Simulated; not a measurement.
Records of electronic-structure calculations.

**MnO2 (model structure) sheet: optical absorption**

The cell holds 3 atoms: 1 Mn and 2 O. Its edges and angles: a = 2.919 Å, b = 2.919 Å, c = 16.900 Å, α = 90.0°, β = 90.0°, γ = 60.0°. All S replaced by O in a single layer of MnS2. Vacuum lies along c.

```
Mn O
1.0
     2.91913    0.00000    0.00000
     1.45957    2.52804    0.00000
     0.00000    0.00000   16.90000
Mn O
1 2
Direct
  0.33333 0.33333 0.50000
  0.00000 0.00000 0.55634
  0.66667 0.66667 0.44366
```

```yaml
method: DFT, PBE+U, plane-wave PAW, default files, scalar-relativistic, independent-particle optical response without local fields (and 2 further levels or steps)
program: unnamed code
settings_of_one_run: response mesh 18×18×1, line width 0.1 eV, cutoff 420 eV, Gaussian occupations, smearing width 0.02 eV, geometry relaxed, collinear spin, starting moments 4 0 0 μB
cost: 3 runs, 29 s in all on 4 threads of Intel Xeon 6975P-C (Granite Rapids), shared host (the runs of this entry)
notes: The run is spin-polarised, with a total moment of 3.00 μB a cell (absolute 3.63). Values taken over the cell’s volume include its vacuum. The program’s warnings: optics gap not shown off mesh. Excitons and phonon-assisted transitions are missing, and so are local fields. The magnetic state comes from one start and need not be the lowest.
gap_on_the_path: 1.96 eV
static_polarisability_along_x: 3.21 Å
onset_0p5_absorbance_or_the_direct_gap_if_higher: 2.07 eV
strongest_absorbance_peak: 4.85 eV
peak_absorbance: 11.8 %
```

At this level (PBE+U, independent particles) the MnO2 sheet has a static in-plane polarisability of 3.21 Å and absorbs 4.7 % of green light at normal incidence. Lines 0.1 eV wide carry a tail of absorption under the direct gap, past the threshold already at 1.94 eV.

[Logs are printed without paths, hosts, clocks, repeated set-up lines and the standing remarks that a program may print on its own settings, such as how far it seeks lower states.]

[Hosts, paths, dates, database ids (printed as entryN), source tags and the programs' standing remarks are cut or masked in the printed files.]
